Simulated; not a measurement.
Rows from a G0W0 calculation on SiO2 (I-42d) (G0W0 on LDA, plane waves, PAW; PAW set soft_1; 4×4×4 mesh, 352 empty bands, screening to 150 eV, PAW set soft_1 files), in eV. Spin-orbit coupling is left out.

| row | k | band | start | Σx | Σc at the solution | Vxc |
| --- | --- | --- | --- | --- | --- | --- |
| A | Γ | c2 | 9.262 | -5.593 | -3.868 | -11.236 |
| B | Γ | v1 | 0.804 | -26.325 | 4.075 | -20.505 |
| C | Γ | c1 | 6.626 | -7.153 | -3.333 | -11.967 |

Give the quasiparticle energies and the shift of each level.

The quasiparticle equation reads E = start + Σx + Σc(E) − Vxc.

| row | E (eV) | shift (eV) |
| --- | --- | --- |
| A | 11.037 | +1.775 |
| B | -0.941 | −1.745 |
| C | 8.107 | +1.481 |

Limits: not at the basis limit.

Measured cost: 68 s on 1 × NVIDIA H100 80GB HBM3 (shared by up to 6 runs) with 3 threads of AMD EPYC 7R13 (Zen 3), shared host (G0W0, LDA, SiO2, 6 atoms, k-mesh 4×4×4, cutoff 420 eV, 352 empty bands, screening cutoff 150 eV, contour deformation).

[Runs of the session that timed out or met a known fault of the program may be left out.]

[Cells called generated may have been cut or substituted from an entry of the Crystallography Open Database or the Materials Project.]

[Hosts, paths, dates, database ids (printed as entryN), source tags and the programs' standing remarks are cut or masked in the printed files.]
